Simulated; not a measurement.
Planning a run of the program on CsGeCl3 (R3m). The input:

```yaml
crystal:
  lattice:
    - [3.8468163907, 2.2209604787, 3.1783005336]
    - [-3.8468163907, 2.2209604787, 3.1783005336]
    - [0.0, -4.4419209574, 3.1783005336]
  atoms:
    - { symbol: Cs, position: [0.99840335, 0.99840335, 0.99840335] }
    - { symbol: Ge, position: [0.51553315, 0.51553315, 0.51553315] }
    - { symbol: Cl, position: [0.49671267, 0.49671267, 0.94863817] }
    - { symbol: Cl, position: [0.49671267, 0.94863817, 0.49671267] }
    - { symbol: Cl, position: [0.94863817, 0.49671267, 0.49671267] }
kpoints:
  mp_grid: { grid: [4, 4, 4] }
hamiltonian:
  xc: pbe
scf:
  occupations: { method: fixed }
gw:
  n_empty_bands: 968
  ecut_chi: 190.0
  qp_bands: [v2, c2]
  qp_kpoints: band_edges
  screening: { model: godby_needs }
```

```sh
dft run input.yaml --threads 3 --pin off --max-ram 64512MiB --backend cuda --events-out ev --progress --plain --runs-dir out --devices 1 --max-vram 24GiB  # rebuilt from the run's record
```

How long will it take on 1 × NVIDIA H100 80GB HBM3 (shared by 3 runs) with 3 threads of AMD EPYC 7R13 (Zen 3), shared host, and how much memory?

It took 63 s; on shared hardware allow 32 s to 2.1 min. Peak host memory was 7.5 GiB. The sizes that set the cost: 3179 plane waves a state, 13 irreducible k points, 990 bands summed, 961 plane waves in the screening and 6 SCF cycles.

The screening grows as filled bands × empty bands × pairs of k points, times the square of the screening basis for the matrix.

[Paths, hosts, dates, memory and timing lines, banners, echoed tables and standing remarks are left out of the program output.]

[Logs are printed without paths, hosts, clocks, repeated set-up lines and the standing remarks that a program may print on its own settings, such as how far it seeks lower states.]

[Runs of the session that timed out or met a known fault of the program may be left out.]

[Cells called generated may have been cut or substituted from an entry of the Crystallography Open Database or the Materials Project.]

[Hosts, paths, dates, database ids (printed as entryN), source tags and the programs' standing remarks are cut or masked in the printed files.]
